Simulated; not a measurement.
# ZnS (F-43m): Ge_Zn, q = +1, part 2 of 2

Wanted: the geometry of Ge_Zn at charge +1 in ZnS (F-43m), and the states that it brings. We take a cell of 54 host atoms with 1 Zn taken out and 1 Ge put in.

Plane-wave PAW DFT, r2SCAN; relaxation and single points of a defect supercell at fixed charge in a uniform background.

So far: Set-up; Relaxation, r2SCAN.

**3. Levels and charges at this geometry**

Level of this step: plane-wave PAW DFT, r2SCAN; single point of a charged defect supercell on the structure relaxed with r2SCAN; PAW set soft_1.

Defect states can disperse in a cell of this size, so the energy is taken again at a 2×2×2 shifted mesh, on the relaxed structure. This run also reports how far each state near the gap is spread, and the spin density at the nuclei.

The sampling is now a 2×2×2 shifted mesh.

The input, qp1_M1.point/input.yaml:

```yaml
crystal:
  checkpoint: "../qp1_M1.relax.run"
  host: checkpoint
total_charge: 1
basis:
  ecutwfc: 500
  xc_grid: 2
hamiltonian:
  xc: r2scan
  pseudopotentials: { kind: paw, paw: { folder: soft_1 } }
kpoints:
  mp_grid: { grid: [2, 2, 2], shift: [0.5, 0.5, 0.5] }
magnetization:
  spin_polarized: true
  initial_magnetization: 1
  spin_locking: { lock_magnetization: hard }
scf:
  occupations: { method: fermi_dirac, width: 0.01 }
  max_iter: 100
output:
  forces: true
  eigenvalues: true
  charged_corrections:
    epsilon: 6.09
    static_epsilon: 9.21
    defect_position: [0.666667, 0.333333, 0.666667]
  eigenstates: { localisation: true }
  populations: true
  efg: {}
checkpoint:
  read: "../qp1_M1.relax.run"
  write: "../qp1_M1.point.run"
  compress: false
  write_wavefunctions: false
  write_every: 100000
```

Command:

```console
$ dft run input.yaml --threads 4 --pin off --max-ram 15073MiB --backend cpu --events-out ev --progress --plain --runs-dir out
```

Numbers of over 12 decimals in the logs are rounded to 6 here.

The program printed:

```text
[...]
crystal.checkpoint: the structure is that of <dir>, a `relax` run, at its step 5: its result, under r2scan at a charge of 1 e; 54 atoms read, 0 with a starting moment; crystal.structure_sha256 for this input is
[...]
Crystal: 54 atoms, lattice volume = 1057.178 Å³
Basis set: ecut = 500 eV, 26813 PW (Γ), exchange–correlation on 180×180×180 points (8 copies of the dense FFT grid, shifted against one another)
Bands: 298, of which v1, the nominal top of the filled ones, is band 244 counted from 1 (243 counted from 0)
Symmetry: 1 space group operations
[...]
k-points: 4 of 8 (time reversal used)
[...]
Stability of the state it starts from, as read at its close in the collinear treatment: not read, because the mixer in use, unlike msr1, does not test its closes by its own steps (another_mixer); its run was given moments
Starting moments: Σ|m| = 1 μB on 54 of 54 sites; this step starts from the density that it was given
[...]
SCF iter  12: F=-115284.683680 eV  HF=-115284.683680 eV  |F-HF|=7.22e-9  |Δ(HF+E_count)|=   1.04e-8  Δρ=7.21e-7 (↑7.21e-7 ↓7.19e-7)  dr2=1.60e-8  dr2_τ=1.65e-10  dr2_m=2.65e-10  M=1.000 μB ∫|m|=1.221 μB  ethr=6.42e-12  ⟨swp⟩=3.4  Hψ=6263  notcnv=0
SCF 1 converged in 12 iterations: F = -115284.683680 eV  dr2 = 1.60e-8
[...]
this state was not tested for a lower state beside it, because the mixer in use, unlike msr1, does not test its closes by its own steps (another_mixer; see scf.mixing.algorithm and scf.lower_state_search)
SCF converged after 12 iterations
Magnetization: 1.0000 μB (244.0000 up, 243.0000 down)
Absolute magnetization: 1.1686 μB (∫|ρ↑−ρ↓|, with the PAW one-centre terms)
[...]
Per-site moments (μB) at R_I (Å): [(2.9377144237079566e-5, 0.960008), (0.00914821, 0.955901), (3.3221422086844926e-5, 0.956596), [... 51 left out ...]
Free energy (F): -115284.683680 eV
[...]
Internal energy: -115284.683680 eV  (E = F + TS)
E sigma→0 (E₀):  -115284.683680 eV
Fermi energy:    7.183919 (↑ 7.965378, ↓ 6.447785) eV
[...]
--- Forces (eV/Å), atoms counted from 1 ---
  atom   1  Zn     0.03026856     0.02671744     0.03121980
  atom   2  S     -0.02707717    -0.02591223    -0.03358121
  [... 19 atoms left out ...]
  atom  22  S     -0.15196681    -0.15658809    -0.15364635
  [... 1 atom left out ...]
  atom  24  S      0.08480974     0.08992018    -0.06181231
  [... 3 atoms left out ...]
  atom  28  S      0.09142886    -0.07130242     0.08968711
  atom  29  Zn    -0.01144302     0.04617238     0.04793455
  [... 10 atoms left out ...]
  atom  40  S     -0.06280349     0.09339187     0.08435304
  atom  41  Zn     0.04700949    -0.01207834     0.04816265
  [... 1 atom left out ...]
  atom  43  Zn     0.01844237     0.01608389     0.01215546
  [... 1 atom left out ...]
  atom  45  Zn     0.04783124     0.04634762    -0.01054737
  [... 1 atom left out ...]
  atom  47  Ge    -0.01492547     0.00586637    -0.00686795
  [... 5 atoms left out ...]
  atom  53  Zn     0.01809691     0.00690398     0.01744479
  [... 1 atom left out ...]
  max |Σ_I F_I| component: 2.29e-4 eV/Å
--- PAW observables at the nuclei: V_zz in 10²¹ V/m², potentials from the cell's mean, atoms counted from 1 ---
  [... 42 lines on atoms farther from the defect left out ...]
  atom  22  S  V_zz =    +7.200829   η = 0.0019   by run symmetry: allowed
            electrostatic potential = -1632.270587 V   contact ρ = 19868.160611 e/Å³   contact ρ_s (e/Å³): all electrons +1.250745, valence +1.202019
  [... 2 lines on atoms farther from the defect left out ...]
  atom  24  S  V_zz =    +6.253158   η = 0.0304   by run symmetry: allowed
[...]
atom  28  S  V_zz =    +6.307526   η = 0.0295   by run symmetry: allowed
[...]
atom  29  Zn V_zz =    +2.669441   η = 0.1074   by run symmetry: allowed
[...]
atom  40  S  V_zz =    +6.273307   η = 0.0297   by run symmetry: allowed
[...]
atom  41  Zn V_zz =    +2.686471   η = 0.1065   by run symmetry: allowed
[...]
atom  43  Zn V_zz =    +1.950416   η = 0.0646   by run symmetry: allowed
[...]
atom  45  Zn V_zz =    +2.671120   η = 0.1050   by run symmetry: allowed
[...]
atom  47  Ge V_zz =    -0.241129   η = 0.4071   by run symmetry: allowed
[...]
atom  53  Zn V_zz =    +1.998595   η = 0.1021   by run symmetry: allowed
[...]
--- Charged-cell corrections in eV (Makov–Payne, q = +1.000 e, ε = 6.090 of the electrons, 9.210 with the ions) ---
[...]
E_corr1          = +0.335193  (monopole, q²α_M/2εL)
  F Makov-Payne    = n/a  (the rows are of the electrons' constant alone; dft place-levels tells what screens the charge)
[...]
--- Band table (eV; the first three rows and the last of 8) ---
[...]
[... further k-points left out ...]
--- Löwdin populations: 54 sites ---
  site symbol       q [e]    m [muB]
     0     Zn     10.6704     0.0001
     1      S      7.1192     0.0090
  [... 19 atoms left out ...]
    21      S      6.7715     0.1375
  [... 1 atom left out ...]
    23      S      6.7877     0.1791
  [... 3 atoms left out ...]
    27      S      6.7858     0.1767
    28     Zn     10.6725     0.0004
  [... 10 atoms left out ...]
    39      S      6.7878     0.1781
    40     Zn     10.6726     0.0004
  [... 1 atom left out ...]
    42     Zn     10.6721    -0.0003
  [... 1 atom left out ...]
    44     Zn     10.6725     0.0004
  [... 1 atom left out ...]
    46     Ge     13.6077     0.2569
  [... 5 atoms left out ...]
    52     Zn     10.6722    -0.0003
  [... 1 atom left out ...]
  spilling = 0.010219 (of n_electrons = 487.000000)
```

Elapsed: 7 min, on 4 threads of Arm Neoverse V2, shared host; peak memory 8.2 GiB; 27 min of CPU time.

In the SCF lines HF is the Harris–Foulkes energy and dr2 the Hartree energy of the density residual, in eV; the loop may stop once dr2 is under the threshold and the program's other checks hold. Hψ counts applications of the Hamiltonian.

Under r2SCAN at a 2×2×2 shifted mesh the largest force component on this structure is 0.16 eV/Å, so it isn't at rest in these settings.

States next to the filling edge at the first k-point, on the run's own zero (eigenstates.tsv). The participation number counts the atoms that a state is spread over, of 54; bands count from 0.

| spin | band | energy (eV) | occupation | participation | largest share on | share |
| --- | --- | --- | --- | --- | --- | --- |
| down | 237 | 4.957 | 1.00 | 36.4 | S52 | 0.04 |
| down | 238 | 5.074 | 1.00 | 39.2 | S14 | 0.04 |
| down | 239 | 5.145 | 1.00 | 41.5 | S32 | 0.04 |
| down | 240 | 5.146 | 1.00 | 41.5 | S2 | 0.04 |
| down | 241 | 5.570 | 1.00 | 39.0 | S50 | 0.04 |
| down | 242 | 5.570 | 1.00 | 39.0 | S8 | 0.04 |
| down | 243 | 7.319 | 0.00 | 7.9 | Ge47 | 0.22 |
| down | 244 | 8.908 | 0.00 | 51.6 | Zn19 | 0.02 |
| down | 245 | 9.332 | 0.00 | 13.9 | Ge47 | 0.22 |
| down | 246 | 9.377 | 0.00 | 11.4 | Ge47 | 0.24 |
| down | 247 | 9.382 | 0.00 | 11.5 | Ge47 | 0.24 |
| up | 238 | 5.065 | 1.00 | 37.8 | S14 | 0.05 |
| up | 239 | 5.133 | 1.00 | 40.9 | S14 | 0.04 |
| up | 240 | 5.133 | 1.00 | 40.8 | S2 | 0.04 |
| up | 241 | 5.559 | 1.00 | 38.1 | S50 | 0.04 |
| up | 242 | 5.559 | 1.00 | 38.1 | S8 | 0.04 |
| up | 243 | 6.755 | 1.00 | 7.5 | Ge47 | 0.22 |
| up | 244 | 8.881 | 0.00 | 52.0 | Zn7 | 0.02 |
| up | 245 | 9.151 | 0.00 | 9.8 | Ge47 | 0.27 |
| up | 246 | 9.191 | 0.00 | 8.8 | Ge47 | 0.29 |
| up | 247 | 9.195 | 0.00 | 8.9 | Ge47 | 0.29 |
| up | 248 | 9.603 | 0.00 | 43.9 | Zn29 | 0.03 |

Under r2SCAN at the first k-point of a 2×2×2 shifted mesh, the highest filled state is spin up, spread over 8 of 54 atoms, and the lowest empty one, 0.56 eV above it, is spin down, spread over 8 of 54 atoms.

Löwdin populations of the atoms near the centre, and their excess over far atoms of the same element, which can also hold differences between inequivalent host sites (the log counts sites from 0):

| atom | distance from the centre (Å) | electrons | excess |
| --- | --- | --- | --- |
| Ge47 | 0.05 | 13.608 | - |
| S22 | 2.32 | 6.772 | -0.351 |
| S28 | 2.41 | 6.786 | -0.337 |
| S40 | 2.42 | 6.788 | -0.335 |
| S24 | 2.42 | 6.788 | -0.335 |
| Zn29 | 3.84 | 10.673 | 0.002 |
| Zn45 | 3.84 | 10.673 | 0.002 |
| Zn41 | 3.85 | 10.673 | 0.002 |

The largest moments in the atoms' spheres: Ge47 0.18, S24 0.13, S40 0.13, S28 0.13, S22 0.10, S2 0.01 μB.

Isotropic hyperfine couplings from the contact spin densities (Fermi contact term with core polarisation, no dipolar part), the largest:

| atom | isotope | distance from the centre (Å) | contact spin density (e/Å³) | A (MHz) |
| --- | --- | --- | --- | --- |
| Ge47 | 73Ge | 0.05 | 38.9 | -901.1 |
| S24 | 33S | 2.42 | 1.61 | 81.7 |
| S40 | 33S | 2.42 | 1.60 | 81.5 |
| S28 | 33S | 2.41 | 1.58 | 80.6 |
| S22 | 33S | 2.32 | 1.25 | 63.7 |
| S2 | 33S | 5.88 | 0.172 | 8.7 |
| S32 | 33S | 5.87 | 0.169 | 8.6 |
| S16 | 33S | 5.87 | 0.168 | 8.5 |
| S20 | 33S | 5.85 | 0.117 | 5.9 |
| S4 | 33S | 5.85 | 0.116 | 5.9 |

From the caveats of place-levels on the r2SCAN run of this state at a 2×2×2 shifted mesh, each cut to its opening words:

- charge +1 (1 μB): flagged: stability check not made

**4. Summary of results**

* charge: +1
* total moment: 1.00 μB, locked in the input
* energy gained in the first finished relaxation of this state as set up: 0.85 eV, from the randomly displaced start
* largest displacement from the ideal sites: 0.09 Å
* neighbours of Ge47: S 2.37, S 2.40, S 2.40, S 2.41, Zn 3.82, Zn 3.82, Zn 3.82, Zn 3.87, Zn 3.87, Zn 3.87, Zn 3.87, Zn 3.87, Zn 3.87 Å
* correction by place-levels, image charge and alignment (r2SCAN): 0.25 eV
* move of Ge47 off its site: 0.05 Å
* highest filled state at the first k-point: spin up, spread over 8 of 54 atoms
* lowest empty state at the first k-point: 0.56 eV above it, spin down, spread over 8 of 54 atoms
* largest moment in an atom's sphere: 0.18 μB on Ge47

At charge +1 the cell relaxes by 0.85 eV from its start (a figure that depends in part on that start) in its first finished relaxation; after the last one (r2SCAN) atoms stand up to 0.09 Å from the ideal sites; at the first k-point the highest filled state is spread over 8 of 54 atoms and the lowest empty one lies 0.56 eV above it. place-levels (r2SCAN) holds charge +1 at 1 μB, and puts (+2/+1) at 1.07 eV and (+1/0) at 1.35 eV above the valence top, with a gap of 2.70 eV. The energy fell by 0.849 eV from the randomly displaced start; against the sites as typed, S24 ends farthest off, by 0.09 Å, once the mean shift is taken out. Against a neutral run at the same places, place-levels reads the difference in charge as narrow (0.91 Å where it is widest against the cell, wide from 1.62 Å); the carrier so read can be that of either run. Keep in mind: r2SCAN makes the gap too small and tends to spread out bound carriers; force components of up to 0.16 eV/Å remain in a run at the final settings.

[Logs are printed without paths, hosts, clocks, repeated set-up lines and the standing remarks that a program may print on its own settings, such as how far it seeks lower states.]

[Hosts, paths, dates, database ids (printed as entryN), source tags and the programs' standing remarks are cut or masked in the printed files.]

[A defect's name tells the site on which it was built; relaxed atoms can leave that site.]

[For some hosts the program warned that the k-mesh of the response run may be too coarse for force constants and the static dielectric constant; such warnings are not shown here.]
